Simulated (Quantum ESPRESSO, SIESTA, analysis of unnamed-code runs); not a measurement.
**CaF2 (Fm-3m):H_F, a ladder of methods on one cell (SIESTA)**

Question: at which Fermi levels does H_F in CaF2 (Fm-3m) change its charge, and how much of the answer depends on the k-points? The model is a cell of 81 host atoms with 1 F taken out and 1 H put in.

Main program and level: SIESTA 5.4.2; SIESTA numerical-orbital DFT, PBEsol, DZP basis, PseudoDojo 0.4.1 potentials converted to PSML; charged supercells in a uniform background, point-charge correction with alignment at far sites.

### Step 1. The starting structure

The cell holds 81 atoms: 27 Ca, 53 F and 1 H. Cell: a = 11.690 Å, b = 11.690 Å, c = 11.690 Å, α = 60.0°, β = 60.0°, γ = 60.0°. It derives from CaF2 (space group Fm-3m). Nearest the centre at fractional (0.417, 0.417, 0.417): H42 at 0.00 Å, Ca67 at 2.39 Å, Ca43 at 2.39 Å, Ca49 at 2.39 Å, Ca40 at 2.39 Å, F29 at 2.76 Å, F5 at 2.76 Å, F11 at 2.76 Å.

Structure file:

```xyz
81
Lattice="0.0005 8.2661 8.2661 8.2661 0.0005 8.2661 8.2661 8.2661 0.0005" Properties=species:S:1:pos:R:3 pbc="T T T"
Ca    0.0000    0.0000    0.0000
F     4.1332    4.1332    4.1332
F     1.3777    1.3777    1.3777
Ca    2.7554    2.7554    0.0002
F     6.8886    6.8886    4.1333
F     4.1331    4.1331    1.3779
Ca    5.5108    5.5108    0.0003
F     9.6439    9.6439    4.1335
F     6.8885    6.8885    1.3780
Ca    2.7554    0.0002    2.7554
F     6.8886    4.1333    6.8886
F     4.1331    1.3779    4.1331
Ca    5.5108    2.7555    2.7555
F     9.6439    6.8887    6.8887
F     6.8885    4.1333    4.1333
Ca    8.2661    5.5109    2.7557
F    12.3993    9.6441    6.8889
F     9.6439    6.8886    4.1334
Ca    5.5108    0.0003    5.5108
F     9.6439    4.1335    9.6439
F     6.8885    1.3780    6.8885
Ca    8.2661    2.7557    5.5109
F    12.3993    6.8889    9.6441
F     9.6439    4.1334    6.8886
Ca   11.0215    5.5111    5.5111
F    15.1547    9.6443    9.6443
F    12.3992    6.8888    6.8888
Ca    0.0002    2.7554    2.7554
F     4.1333    6.8886    6.8886
F     1.3779    4.1331    4.1331
Ca    2.7555    5.5108    2.7555
F     6.8887    9.6439    6.8887
F     4.1333    6.8885    4.1333
Ca    5.5109    8.2661    2.7557
F     9.6441   12.3993    6.8889
F     6.8886    9.6439    4.1334
Ca    2.7555    2.7555    5.5108
F     6.8887    6.8887    9.6439
F     4.1333    4.1333    6.8885
Ca    5.5109    5.5109    5.5109
F     9.6441    9.6441    9.6441
H     6.8886    6.8886    6.8886
Ca    8.2663    8.2663    5.5111
F    12.3995   12.3995    9.6443
F     9.6440    9.6440    6.8888
Ca    5.5109    2.7557    8.2661
F     9.6441    6.8889   12.3993
F     6.8886    4.1334    9.6439
Ca    8.2663    5.5111    8.2663
F    12.3995    9.6443   12.3995
F     9.6440    6.8888    9.6440
Ca   11.0217    8.2664    8.2664
F    15.1549   12.3996   12.3996
F    12.3994    9.6442    9.6442
Ca    0.0003    5.5108    5.5108
F     4.1335    9.6439    9.6439
F     1.3780    6.8885    6.8885
Ca    2.7557    8.2661    5.5109
F     6.8889   12.3993    9.6441
F     4.1334    9.6439    6.8886
Ca    5.5111   11.0215    5.5111
F     9.6443   15.1547    9.6443
F     6.8888   12.3992    6.8888
Ca    2.7557    5.5109    8.2661
F     6.8889    9.6441   12.3993
F     4.1334    6.8886    9.6439
Ca    5.5111    8.2663    8.2663
F     9.6443   12.3995   12.3995
F     6.8888    9.6440    9.6440
Ca    8.2664   11.0217    8.2664
F    12.3996   15.1549   12.3996
F     9.6442   12.3994    9.6442
Ca    5.5111    5.5111   11.0215
F     9.6443    9.6443   15.1547
F     6.8888    6.8888   12.3992
Ca    8.2664    8.2664   11.0217
F    12.3996   12.3996   15.1549
F     9.6442    9.6442   12.3994
Ca   11.0218   11.0218   11.0218
F    15.1550   15.1550   15.1550
F    12.3995   12.3995   12.3995
```

Known beforehand: the electronic dielectric constant, 2.32, and the static one, 8.09, from a response run on this crystal (DFPT, PBEsol, Quantum ESPRESSO) at that run's own cell.

The cell's shortest repeat is 11.7 Å.

The primitive cell was relaxed at this level beforehand, to 41.83 Å³.

The defect-free supercell was relaxed beforehand, from displaced atoms: they ended at most 0.01 Å from the sites they started about, so the symmetric structure holds.

### Step 2. Band edges

Levels are counted from the valence top, which comes from the unit cell, dense mesh; the energy of the host comes from the defect-free supercell at the defects' own k-points, so that the host's part of the sampling error cancels.

host.fdf reads:

```
SystemName                      CaF2
SystemLabel                     host
NumberOfSpecies                 2
NumberOfAtoms                   3
%block ChemicalSpeciesLabel
  1   20 Ca
  2    9 F
%endblock ChemicalSpeciesLabel
LatticeConstant                 1.0 Ang
%block LatticeVectors
     0.000158000     2.755377000     2.755377000
     2.755377000     0.000158000     2.755377000
     2.755377000     2.755377000     0.000158000
%endblock LatticeVectors
AtomicCoordinatesFormat         Fractional
%block AtomicCoordinatesAndAtomicSpecies
     0.000000000     0.000000000     0.000000000  1
     0.750001270     0.750001270     0.750001270  2
     0.249998730     0.249998730     0.249998730  2
%endblock AtomicCoordinatesAndAtomicSpecies
%block kgrid.MonkhorstPack
   10   0   0  0.00
    0  10   0  0.00
    0   0  10  0.00
%endblock kgrid.MonkhorstPack
XC.Functional                   GGA
XC.Authors                      PBEsol
PAO.BasisSize                   DZP
PAO.EnergyShift                 0.005 Ry
Mesh.Cutoff                     300 Ry
OccupationFunction              FD
ElectronicTemperature           0.01 eV
MaxSCFIterations                150
SCF.MustConverge                true
SCF.Mixer.Method                Pulay
SCF.Mixer.Weight                0.2
SCF.Mixer.History               10
SCF.DM.Tolerance                1.0e-4
SCF.H.Tolerance                 1.0e-3 eV
WriteForces                     true
Charge.Mulliken                 end
```

Command:

```bash
OMP_NUM_THREADS=1 siesta host.fdf > host.out
```

Output:

```text
Version         : 5.4.2

                           ***********************
                           *  WELCOME TO SIESTA  *
                           ***********************

[...]
reinit: Reading from file host.fdf

reinit: -----------------------------------------------------------------------
reinit: System Name: CaF2
reinit: -----------------------------------------------------------------------
reinit: System Label: host
reinit: -----------------------------------------------------------------------

initatom: Reading input for the pseudopotentials and atomic orbitals ----------
Species number:   1 Atomic number:   20 Label: Ca
Species number:   2 Atomic number:    9 Label: F

[... pseudopotential checks and orbital generation ...]

prinput: Basis input

PAO.BasisType split

%block ChemicalSpeciesLabel
    1   20 Ca                      # Species index, atomic number, species label
    2    9 F                       # Species index, atomic number, species label
%endblock ChemicalSpeciesLabel

%block PAO.Basis                 # Define Basis set
# WARNING: This information might be incomplete!
[...]
(Free)E + p*V (eV/cell)    -2393.3425
Target enthalpy (eV/cell)    -2393.3385
[...]
siesta: Final energy (eV):
siesta:  Band Struct. =    -510.388188
siesta:       Kinetic =    1243.194237
siesta:       Hartree =     615.950871
siesta:         Exch. =    -461.727381
siesta:         Corr. =     -33.750327
siesta:   Exch.-corr. =    -495.477708
siesta:  Ion-electron =   -2459.297160
siesta:       Ion-ion =   -1297.708697
siesta:         Total =   -2393.338457
siesta:         Fermi =      -6.660016
[...]
siesta: Stress tensor (static) (eV/Ang**3):
siesta:     0.000095   -0.000019   -0.000019
siesta:    -0.000019    0.000095   -0.000019
siesta:    -0.000019   -0.000019    0.000095
[...]
siesta: Cell volume =         41.834610 Ang**3
[...]
siesta: Pressure (static):
siesta:                Solid            Molecule  Units
siesta:          -0.00000104         -0.00000112  Ry/Bohr**3
siesta:          -0.00009549         -0.00010248  eV/Ang**3
siesta:          -0.15299696         -0.16419789  kBar
[...]
mulliken: Qtot =       24.000

Mulliken Atomic Populations:
Atom #   charge [q] valence [e]  Species
     1     1.298671    8.701329  Ca
     2    -0.649335    7.649335  F
     3    -0.649335    7.649335  F
 Total     0.000000

Job completed
```

Elapsed: 14 s, on 1 MPI rank of Arm Neoverse V1, shared host; peak memory 0.19 GiB.

The gap at this level is 6.52 eV.

Test of the sampling: at one point at (¼, ¼, ¼) the host's energy lies 1 meV an atom below its value on the primitive cell's dense mesh, close enough for the relaxations.

[end of part 1 of 3]

[Logs are printed without paths, hosts, clocks, repeated set-up lines and the standing remarks that a program may print on its own settings, such as how far it seeks lower states.]

[Hosts, paths, dates, database ids (printed as entryN), source tags and the programs' standing remarks are cut or masked in the printed files.]

[For some hosts the program warned that the k-mesh of the response run may be too coarse for force constants and the static dielectric constant; such warnings are not shown here.]

[Charge tables in the logs are Mulliken or Hirshfeld populations, whose sizes and signs can differ; where basis functions stand at a vacancy, SIESTA counts their charge against the missing atom's valence.]

[In relaxation paths of CP2K, step 0 can be the structure after the first move, since the trajectory file begins there, and the last row can be the final structure solved once more.]

[This study's Quantum ESPRESSO runs used version 7.5.]
